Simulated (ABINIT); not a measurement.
## Beyond one shot: MgF2 (Sellaite)

How far does self-consistency move the gap of MgF2 (Sellaite)?

Calculated with ABINIT 10.8.3; PBEsol and many-body steps on it, plane waves.

## 1. Set-up

The structure is tetragonal, space group P4_2/mnm (No. 136). The conventional cell has a = 4.625 Å, b = 4.625 Å, c = 3.052 Å, α = 90.00°, β = 90.00°, γ = 90.00°. Nearest to Mg lie 6 F at 1.98 to 2.00 Å. Nearest to F lie 3 Mg at 1.98 to 2.00 Å. Farther neighbours and most contacts between anions are not listed.

Structure file:

```cif
data_structure
_symmetry_space_group_name_H-M 'P 1'
_symmetry_Int_Tables_number 1
_cell_length_a 4.6250
_cell_length_b 4.6250
_cell_length_c 3.0520
_cell_angle_alpha 90.000
_cell_angle_beta 90.000
_cell_angle_gamma 90.000
_cell_volume 65.28
loop_
_atom_site_label
_atom_site_type_symbol
_atom_site_fract_x
_atom_site_fract_y
_atom_site_fract_z
_atom_site_occupancy
Mg1 Mg 0.00000 0.00000 0.00000 1
Mg2 Mg 0.50000 0.50000 0.50000 1
F3 F 0.30300 0.30300 0.00000 1
F4 F 0.19700 0.80300 0.50000 1
F5 F 0.69700 0.69700 0.00000 1
F6 F 0.80300 0.19700 0.50000 1
```

The cell and positions come from the Crystallography Open Database and are kept as given unless a step says otherwise.

## 2. Empty states on the mesh, 2×2×4 mesh, 73 bands

This step: ABINIT 10.8.3; DFT, PBEsol, plane waves, norm-conserving pseudopotentials.

The sums over transitions need many empty states on a uniform mesh; this step solves for them.

File run.abi:

```
acell 3*1.0 Angstrom
rprim 
  4.625000000000 0.000000000000 0.000000000000
  0.000000000000 4.625000000000 0.000000000000
  0.000000000000 0.000000000000 3.052000000000
ntypat 2
znucl 12 9
natom 6
typat 1 1 2 2 2 2
xred 
  0.000000000000 0.000000000000 0.000000000000
  0.500000000000 0.500000000000 0.500000000000
  0.303000000000 0.303000000000 0.000000000000
  0.197000000000 0.803000000000 0.500000000000
  0.697000000000 0.697000000000 0.000000000000
  0.803000000000 0.197000000000 0.500000000000
pp_dirpath "pseudos"
pseudos "Mg.upf, F.upf"
ecut 38
ngkpt 2 2 4
nshiftk 1
shiftk 0 0 0
kptopt 1
chksymbreak 0
iscf -2
irdden 1
istwfk *1
nband 73
nbdbuf 6
tolwfr 1e-09
nstep 60
prtvol 0
indata_prefix "in"
outdata_prefix "out"
tmpdata_prefix "tmp"
```

Launch:

```sh
$ OMP_NUM_THREADS=1 mpirun -n 8 abinit run.abi > log
```

Numbers of over 12 decimals in the logs are rounded to 6 here.

The program printed:

```text
.Version 10.8.3 of ABINIT. v10.8.2 released Aug 2026.

 Symmetries : space group P4_2/m n m (#136); Bravais tP (primitive tetrag.)
[... echo of the input left out ...]
== DATASET  1 ==================================================================
-   mpi_nproc: 8, omp_nthreads: 1 (-1 if OMP is not activated)
-    --> not optimal distribution: autoparal keyword recommended in input file <--

--- !DatasetInfo
iteration_state: {dtset: 1, }
dimensions: {natom: 6, nkpt: 9, mband: 73, nsppol: 1, nspinor: 1, nspden: 1, mpw: 4960, }
cutoff_energies: {ecut:  38.0, pawecutdg:  -1.0, }
[...]
1.38511    1.40634    1.40634    1.42326    1.42898    1.47121    1.48421    1.49735
   1.50488    1.50488    1.52861    1.58816    1.58816    1.67971    1.71176    1.75500
   1.75589
 prteigrs : prtvol=0 or 1, do not print more k-points.

== END DATASET(S) ==============================================================
================================================================================

 -outvars: echo values of variables after computation  --------
            nband          73
             nkpt           9
          spgroup         136
 [... the other variables as echoed above ...]

 Calculation completed.
```

Run time: 15 s. Hardware: 8 MPI ranks of Arm Neoverse V1, shared host; peak memory 0.55 GiB; 1.9 min of CPU time.

This step gave:

```
gap                                                           : 6.970 eV
k of the valence top                                          : 0, 0, 0
k of the conduction bottom                                    : 0, 0, 0
least direct gap                                              : 6.970 eV
k points computed                                             : 9
lowest point of the top converged band, above the valence top : 41.62 eV
```

On this mesh the gap is 6.970 eV.

The density comes from a self-consistent run that is not shown.

## 3. Screening, 2×2×4 mesh, 67 bands, screening to 106.1 eV

The RPA dielectric matrix is built and inverted for each q.

This step: RPA screening on PBEsol, plane waves, norm-conserving pseudopotentials.

Changes to run.abi since step 2:

```diff
@@ -24,10 +24,11 @@
 chksymbreak 0
-iscf -2
-irdden 1
 istwfk *1
-nband 73
-nbdbuf 6
-tolwfr 1e-09
-nstep 60
-prtvol 0
+occopt 1
+irdwfk 1
+optdriver 3
+nband 67
+ecuteps 3.9
+inclvkb 2
+awtr 1
+symchi 1
 indata_prefix "in"
```

The program printed:

```text
.Version 10.8.3 of ABINIT. v10.8.2 released Aug 2026.

 Symmetries : space group P4_2/m n m (#136); Bravais tP (primitive tetrag.)
[... echo of the input left out ...]
== DATASET  1 ==================================================================
-   mpi_nproc: 8, omp_nthreads: 1 (-1 if OMP is not activated)

--- !DatasetInfo
iteration_state: {dtset: 1, }
dimensions: {natom: 6, nkpt: 9, mband: 67, nsppol: 1, nspinor: 1, nspden: 1, mpw: 4960, }
cutoff_energies: {ecut:  38.0, pawecutdg:  -1.0, }
electrons: {nelect:   4.80000000E+01, charge:   0.00000000E+00, occopt:   1.00000000E+00, tsmear:   1.00000000E-02, }

 SCREENING: Calculation of the susceptibility and dielectric matrices

 Based on a program developped by R.W. Godby, V. Olevano, G. Onida, and L. Reining.
 Incorporated in ABINIT by V. Olevano, G.-M. Rignanese, and M. Torrent.
.Using double precision arithmetic ; gwpc =  8

[... cell and pseudopotentials left out ...]
--------------------------------------------------------------------------------

 ==== K-mesh for the wavefunctions ====
 Number of points in the irreducible wedge :     9
[... list of points left out ...]
 Together with 16 symmetry operations and time-reversal symmetry
 yields    16 points in the full Brillouin Zone.

 ==== Q-mesh for the screening function ====
 Number of points in the irreducible wedge :     9
[... list of points left out ...]
 Together with 16 symmetry operations and time-reversal symmetry
 yields    16 points in the full Brillouin Zone.

 setmesh: FFT mesh size selected  =    32x   32x   24
          total number of points  =        24576

 vcoul_init : cutoff-mode = AUXILIARY_FUNCTION
 q-points for optical limit:   1
     1)      0.000010    0.000020    0.000030

- screening: taking advantage of time-reversal symmetry
- Maximum band index for partially occupied states nbvw = 24
- Remaining bands to be divided among processors   nbcw = 43
- Number of bands treated by each node ~5

 Number of electrons calculated from density =   48.0000; Expected =   48.0000
 average of density, n =  0.108952
 r_s =    1.2988
 omega_plasma =   31.8401 [eV]

 calculating chi0 at frequencies [eV] :
  1    0.000000E+00    0.000000E+00
  2    0.000000E+00    3.184006E+01

--------------------------------------------------------------------------------
  q-point number  1        q = ( 0.000000, 0.000000, 0.000000) [r.l.u.]
--------------------------------------------------------------------------------
[... chi0 elements left out ...]
 For q-point:  0.000010 0.000020 0.000030
  dielectric constant =   1.9509
  dielectric constant without local fields =   2.0269

  Average fulfillment of the sum rule on Im[epsilon] for q-point    1 :     28.09  [%]
[... wings left out ...]
  q-point number  2        q = ( 0.500000, 0.000000, 0.000000) [r.l.u.]
--------------------------------------------------------------------------------
[... chi0 elements left out ...]
  Average fulfillment of the sum rule on Im[epsilon] for q-point    2 :     35.69  [%]

 [... 7 further q-points ...]
```

Elapsed: 13 s, on 8 MPI ranks; peak memory 1.7 GiB.

Numbers from this step:

* ε∞ with local fields, on this mesh, along the program's q direction: 1.951
* the same without local fields: 2.027
* plasma frequency: 31.84 eV
* plane waves in the screening matrix: 161

Local fields lower ε∞ by 4 %. On a Γ-centred mesh this coarse the value itself is usually too large, while a short band sum pulls it down.

## 4. G0W0

The self-energy is evaluated for the states that the input lists, and the levels follow from it, in one-shot runs by the linearised quasiparticle equation.

This step: G0W0 on PBEsol, plane waves, norm-conserving pseudopotentials.

Changes to run.abi since step 3:

```diff
@@ -27,8 +27,15 @@
 irdwfk 1
-optdriver 3
+optdriver 4
 nband 67
+gwcalctyp 0
+ecutsigx 38
+symsigma 1
+nkptgw 1
+kptgw 
+  0.0000000000 0.0000000000 0.0000000000
+bdgw 
+  22 27
 ecuteps 3.9
-inclvkb 2
-awtr 1
-symchi 1
+irdscr 1
+ppmodel 1
 indata_prefix "in"
```

The program printed:

```text
.Version 10.8.3 of ABINIT. v10.8.2 released Aug 2026.

 Symmetries : space group P4_2/m n m (#136); Bravais tP (primitive tetrag.)
[... echo of the input left out ...]
== DATASET  1 ==================================================================
-   mpi_nproc: 8, omp_nthreads: 1 (-1 if OMP is not activated)

--- !DatasetInfo
iteration_state: {dtset: 1, }
dimensions: {natom: 6, nkpt: 9, mband: 67, nsppol: 1, nspinor: 1, nspden: 1, mpw: 4960, }
cutoff_energies: {ecut:  38.0, pawecutdg:  -1.0, }
electrons: {nelect:   4.80000000E+01, charge:   0.00000000E+00, occopt:   1.00000000E+00, tsmear:   1.00000000E-02, }

 SIGMA: Calculation of the GW corrections

 Based on a program developped by R.W. Godby, V. Olevano, G. Onida, and L. Reining.
 Incorporated in ABINIT by V. Olevano, G.-M. Rignanese, and M. Torrent.
.Using double precision arithmetic ; gwpc =  8

[... cell and pseudopotentials left out ...]
--------------------------------------------------------------------------------

 ==== K-mesh for the wavefunctions ====
 Number of points in the irreducible wedge :     9
[... list of points left out ...]
 Together with 16 symmetry operations and time-reversal symmetry
 yields    16 points in the full Brillouin Zone.

 ==== Q-mesh for screening function ====
 Number of points in the irreducible wedge :     9
[... list of points left out ...]
 Together with 16 symmetry operations and time-reversal symmetry
 yields    16 points in the full Brillouin Zone.

 vcoul_init : cutoff-mode = AUXILIARY_FUNCTION
 q-points for optical limit:   1
     1)      0.000010    0.000020    0.000030
 setmesh: FFT mesh size selected  =    50x   50x   36
          total number of points  =        90000

 Number of electrons calculated from density =   48.0000; Expected =   48.0000
 average of density, n =  0.108952
 r_s =    1.2988
 omega_plasma =   31.8401 [eV]

 === KS Band Gaps ===
  >>>> For spin  1
   Minimum direct gap =   6.9702 [eV], located at k-point      :   0.0000  0.0000  0.0000
   Fundamental gap    =   6.9702 [eV], Top of valence bands at :   0.0000  0.0000  0.0000
                                       Bottom of conduction at :   0.0000  0.0000  0.0000
 SIGMA fundamental parameters:
 PLASMON POLE MODEL  1
 number of plane-waves for SigmaX                 4905
 number of plane-waves for SigmaC and W            161
 number of plane-waves for wavefunctions          4905
 number of bands                                    67
 number of independent spin polarizations            1
 number of spinorial components                      1
 number of k-points in IBZ                           9
 number of q-points in IBZ                           9
 number of symmetry operations                      16
 number of k-points in BZ                           16
 number of q-points in BZ                           16
 number of frequencies for dSigma/dE                 9
 frequency step for dSigma/dE [eV]                0.25
 number of omega for Sigma on real axis              0
 max omega for Sigma on real axis  [eV]           0.00
 zcut for avoiding poles [eV]                     0.10

 EPSILON^-1 parameters (SCR file):
 dimension of the eps^-1 matrix on file            161
 dimension of the eps^-1 matrix used               161
 number of plane-waves for wavefunctions          4905
 number of bands                                    67
 number of q-points in IBZ                           9
 number of frequencies                               2
 number of real frequencies                          1
 number of imag frequencies                          1

 matrix elements of self-energy operator (all in [eV])

 Perturbative Calculation

--- !SelfEnergy_ee
iteration_state: {dtset: 1, }
kpoint     : [   0.000,    0.000,    0.000, ]
spin       : 1
KS_gap     :    6.970
QP_gap     :   11.367
Delta_QP_KS:    4.397
data: !SigmaeeData |
     Band     E0 <VxcDFT>   SigX SigC(E0)      Z dSigC/dE  Sig(E)    E-E0       E
       22  -0.351 -22.895 -30.677   4.916   0.834  -0.199 -25.286  -2.391  -2.742
       23  -0.351 -22.895 -30.677   4.916   0.834  -0.199 -25.286  -2.391  -2.742
       24  -0.021 -22.939 -30.833   5.010   0.833  -0.201 -25.342  -2.402  -2.423
       25   6.950 -11.307  -6.574  -2.518   0.901  -0.110  -9.312   1.994   8.944
       26  12.066 -10.490  -5.054  -2.745   0.899  -0.112  -8.071   2.419  14.485
       27  12.066 -10.490  -5.054  -2.745   0.899  -0.112  -8.071   2.419  14.485

== END DATASET(S) ==============================================================
================================================================================

 -outvars: echo values of variables after computation  --------
           etotal      0.0000000000E+00
            nband          67
             nkpt           9
          spgroup         136
 [... the other variables as echoed above ...]

 Calculation completed.
```

It took 3.1 s on 8 MPI ranks; peak memory 0.65 GiB.

This step gave:

| Quantity | Value |
| --- | --- |
| G0W0 gap on the points computed | 11.37 eV |
| starting gap on the mesh | 6.970 eV |
| k of the valence top | 0, 0, 0 |
| k of the conduction bottom | 0, 0, 0 |
| Z at the valence top | 0.833 |
| Z at the conduction bottom | 0.901 |
| least direct G0W0 gap on the computed points | 11.37 eV |

The gap on the mesh goes from 6.97 eV to 11.37 eV, a correction of +4.40 eV.

## 5. evGW0, cycle 1

This step: evGW0 on PBEsol, plane waves, norm-conserving pseudopotentials.

Changes to run.abi since step 4:

```diff
@@ -29,10 +29,26 @@
 nband 67
-gwcalctyp 0
+gwcalctyp 10
 ecutsigx 38
 symsigma 1
-nkptgw 1
+nkptgw 9
 kptgw 
   0.0000000000 0.0000000000 0.0000000000
+  0.5000000000 0.0000000000 0.0000000000
+  0.5000000000 0.5000000000 0.0000000000
+  0.0000000000 0.0000000000 0.2500000000
+  0.5000000000 0.0000000000 0.2500000000
+  0.5000000000 0.5000000000 0.2500000000
+  0.0000000000 0.0000000000 0.5000000000
+  0.5000000000 0.0000000000 0.5000000000
+  0.5000000000 0.5000000000 0.5000000000
 bdgw 
-  22 27
+  13 30
+  13 30
+  13 30
+  13 30
+  13 30
+  13 30
+  13 30
+  13 30
+  13 30
 ecuteps 3.9
```

The program printed:

```text
.Version 10.8.3 of ABINIT. v10.8.2 released Aug 2026.

 Symmetries : space group P4_2/m n m (#136); Bravais tP (primitive tetrag.)
[... echo of the input left out ...]
== DATASET  1 ==================================================================
-   mpi_nproc: 8, omp_nthreads: 1 (-1 if OMP is not activated)

--- !DatasetInfo
iteration_state: {dtset: 1, }
dimensions: {natom: 6, nkpt: 9, mband: 67, nsppol: 1, nspinor: 1, nspden: 1, mpw: 4960, }
cutoff_energies: {ecut:  38.0, pawecutdg:  -1.0, }
electrons: {nelect:   4.80000000E+01, charge:   0.00000000E+00, occopt:   1.00000000E+00, tsmear:   1.00000000E-02, }

 SIGMA: Calculation of the GW corrections

 Based on a program developped by R.W. Godby, V. Olevano, G. Onida, and L. Reining.
 Incorporated in ABINIT by V. Olevano, G.-M. Rignanese, and M. Torrent.
.Using double precision arithmetic ; gwpc =  8

[... cell and pseudopotentials left out ...]
--------------------------------------------------------------------------------

 ==== K-mesh for the wavefunctions ====
 Number of points in the irreducible wedge :     9
[... list of points left out ...]
 Together with 16 symmetry operations and time-reversal symmetry
 yields    16 points in the full Brillouin Zone.

 ==== Q-mesh for screening function ====
 Number of points in the irreducible wedge :     9
[... list of points left out ...]
 Together with 16 symmetry operations and time-reversal symmetry
 yields    16 points in the full Brillouin Zone.

 vcoul_init : cutoff-mode = AUXILIARY_FUNCTION
 q-points for optical limit:   1
     1)      0.000010    0.000020    0.000030
 setmesh: FFT mesh size selected  =    50x   50x   36
          total number of points  =        90000

 Number of electrons calculated from density =   48.0000; Expected =   48.0000
[...]
spin       : 1
KS_gap     :   13.254
QP_gap     :   18.382
Delta_QP_KS:    5.128
data: !SigmaeeData |
     Band     E_DFT   <VxcDFT>   E(N-1)  <Hhartree>   SigX  SigC[E(N-1)]    Z     dSigC/dE  Sig[E(N)]  DeltaE  E(N)_pert E(N)_diago
[...]
--- !SelfEnergy_ee
iteration_state: {dtset: 1, }
kpoint     : [   0.500,    0.500,    0.500, ]
spin       : 1
KS_gap     :   13.657
QP_gap     :   18.288
Delta_QP_KS:    4.631
data: !SigmaeeData |
     Band     E_DFT   <VxcDFT>   E(N-1)  <Hhartree>   SigX  SigC[E(N-1)]    Z     dSigC/dE  Sig[E(N)]  DeltaE  E(N)_pert E(N)_diago
[...]
29    14.419   -13.576    14.419    27.995    -7.723    -2.567     0.879    -0.138   -10.688     2.888    17.307    17.705
       30    14.419   -13.576    14.419    27.995    -7.723    -2.567     0.879    -0.138   -10.688     2.888    17.307    17.705

 New Fermi energy :        1.150075E-01 Ha ,    3.129512E+00 eV

 === QP Band Gaps ===
  >>>> For spin  1
   Minimum direct gap =  12.0685 [eV], located at k-point      :   0.0000  0.0000  0.0000
   Fundamental gap    =  12.0685 [eV], Top of valence bands at :   0.0000  0.0000  0.0000
                                       Bottom of conduction at :   0.0000  0.0000  0.0000

 writing QP data on file : out_QPS

 Convergence of QP corrections
 >>>>> For spin  1 <<<<<
.  kptgw no:  1; Maximum DeltaE = (  -2.582   0.000) for band index: 18
.  kptgw no:  2; Maximum DeltaE = (  -2.629  -0.000) for band index: 18
.  kptgw no:  3; Maximum DeltaE = (  -2.561  -0.000) for band index:  2
[...]
.  kptgw no:  8; Maximum DeltaE = (  -2.513  -0.000) for band index:  1
.  kptgw no:  9; Maximum DeltaE = (  -2.554   0.000) for band index:  2

== END DATASET(S) ==============================================================
================================================================================

 -outvars: echo values of variables after computation  --------
           etotal      0.0000000000E+00
            nband          67
             nkpt           9
          spgroup         136
 [... the other variables as echoed above ...]

 Calculation completed.
```

Wall time 36 s (8 MPI ranks); peak memory 3 GiB.

Numbers from this step:

| Quantity | Value |
| --- | --- |
| quasiparticle gap on the mesh | 12.07 eV |
| gap of the density functional on the mesh | 6.970 eV |
| k of the valence top | 0, 0, 0 |
| k of the conduction bottom | 0, 0, 0 |
| Z at the valence top | 0.833 |
| Z at the conduction bottom | 0.901 |
| least direct quasiparticle gap on the computed points | 12.07 eV |

Against G0W0 in ABINIT (2×2×4 mesh, 67 bands, screening to 106.1 eV, Godby-Needs plasmon pole), the gap moves by +0.702 eV. This first cycle still uses the starting levels; it takes the full correction, at all points of the mesh, and its linearised value is 11.367 eV.

## 6. evGW0, cycle 2

The corrected levels of the last cycle go back in.

Changes to run.abi since step 5:

```diff
@@ -56,2 +56,3 @@
 ppmodel 1
+irdqps 1
 indata_prefix "in"
```

The program printed:

```text
.Version 10.8.3 of ABINIT. v10.8.2 released Aug 2026.

 Symmetries : space group P4_2/m n m (#136); Bravais tP (primitive tetrag.)
[... echo of the input left out ...]
== DATASET  1 ==================================================================
-   mpi_nproc: 8, omp_nthreads: 1 (-1 if OMP is not activated)

--- !DatasetInfo
iteration_state: {dtset: 1, }
dimensions: {natom: 6, nkpt: 9, mband: 67, nsppol: 1, nspinor: 1, nspden: 1, mpw: 4960, }
cutoff_energies: {ecut:  38.0, pawecutdg:  -1.0, }
[...]
.  kptgw no:  3; Maximum DeltaE = (   0.049  -0.000) for band index: 17
[...]
.  kptgw no:  8; Maximum DeltaE = (   0.081   0.000) for band index: 16
.  kptgw no:  9; Maximum DeltaE = (   0.049  -0.000) for band index: 17

== END DATASET(S) ==============================================================
================================================================================

 -outvars: echo values of variables after computation  --------
           etotal      0.0000000000E+00
            nband          67
             nkpt           9
          spgroup         136
 [... the other variables as echoed above ...]

 Calculation completed.
```

Elapsed: 37 s, on 8 MPI ranks; peak memory 3 GiB; 4.9 min of CPU time.

Numbers from this step:

- quasiparticle gap on the mesh: 11.98 eV
- gap of the density functional on the mesh: 6.970 eV
- k of the valence top: 0, 0, 0
- k of the conduction bottom: 0, 0, 0
- least direct quasiparticle gap on the computed points: 11.98 eV

Against the cycle before, the gap moves by −0.084 eV.

(Continued in part 2 of 3.)

[Paths, hosts, dates, memory and timing lines, banners, echoed tables and standing remarks are left out of the program output.]

[Logs are printed without paths, hosts, clocks, repeated set-up lines and the standing remarks that a program may print on its own settings, such as how far it seeks lower states.]

[Runs of the session that timed out or met a known fault of the program may be left out.]

[Hosts, paths, dates, database ids (printed as entryN), source tags and the programs' standing remarks are cut or masked in the printed files.]

[G0W0 gaps are taken among the corrected bands and points alone; a level outside them can change the order at an edge.]

[Where the unnamed code stands beside ABINIT at settings called matched, ABINIT's density can come from a denser mesh and the files from another edition; pairs whose starting gaps differed by over 0.03 eV were left out, so agreement reads better than it is.]
